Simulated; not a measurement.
A series of runs on InSe (layers cut from the bulk crystal).

The cell holds 4 atoms: 2 Se and 2 In. Cell: a = 4.028 Å, b = 4.028 Å, c = 34.000 Å, α = 90.0°, β = 90.0°, γ = 120.0°. It derives from InSe. Vacuum lies along c.

```xyz
4
Lattice="4.0284 0.0000 0.0000 -2.0142 3.4887 0.0000 0.0000 0.0000 34.0000" Properties=species:S:1:pos:R:3
Se    0.0000    2.3258   14.3084
In    2.0142    1.1629   15.6028
In    2.0142    1.1629   18.3972
Se    0.0000    2.3258   19.6916
```

The structure was relaxed with PBE-D3(BJ). The runs that relaxed it are not among those shown. PAW set soft_2, made with PBE.

G0W0 on PBE, 6×6×1 mesh, default PAW files, bands and screening cutoff raised together. Program: an electronic-structure code.

| run | 1000 / bands | G0W0 gap (eV) |
| --- | --- | --- |
| 1455 bands, 120 eV | 0.6873 | 2.826 |
| 389 bands, 48 eV | 2.571 | 2.818 |
| 156 bands, 24 eV | 6.41 | 2.835 |

**Question.** Fit the values against 1000 / bands by a straight line and predict the withheld run, 805 bands, 80 eV (1000 / bands = 1.242). How good is the prediction?

Least squares: the means are x = 3.223 and y = 2.826 eV; Σ(x − x̄)(y − ȳ) = 0.03221 and Σ(x − x̄)² = 17.01, so the slope is 0.001893.

G0W0: 2.820 +0.00189 x eV, with an r.m.s. residual of 0.005 eV. It predicts 2.822 eV; the run gave 2.832 eV, a miss of +0.010 eV, 60 % of the range of the series.

The intercept estimates the gap at the basis limit on this mesh.

Limits: not at the basis limit; coarse mesh for a sheet; no spin-orbit coupling.

[Paths, hosts, dates, memory and timing lines, banners, echoed tables and standing remarks are left out of the program output.]

Measured cost of this study's runs, whether or not they are used above (G0W0, PBE, InSe, 4 atoms, k-mesh 6×6×1, cutoff 420 eV, contour deformation), all on 1 × NVIDIA H100 80GB HBM3 (shared by up to 6 runs) with 3 threads of AMD EPYC 7R13 (Zen 3), shared host:

| empty bands | screening cutoff | wall time |
| --- | --- | --- |
| 776 | 80 eV | 35 s |
| 360 | 48 eV | 31 s |
| 127 | 24 eV | 15 s |
| 1426 | 120 eV | 2 min |

[Logs are printed without paths, hosts, clocks, repeated set-up lines and the standing remarks that a program may print on its own settings, such as how far it seeks lower states.]

[Runs of the session that timed out or met a known fault of the program may be left out.]

[Cells called generated may have been cut or substituted from an entry of the Crystallography Open Database or the Materials Project.]

[Hosts, paths, dates, database ids (printed as entryN), source tags and the programs' standing remarks are cut or masked in the printed files.]
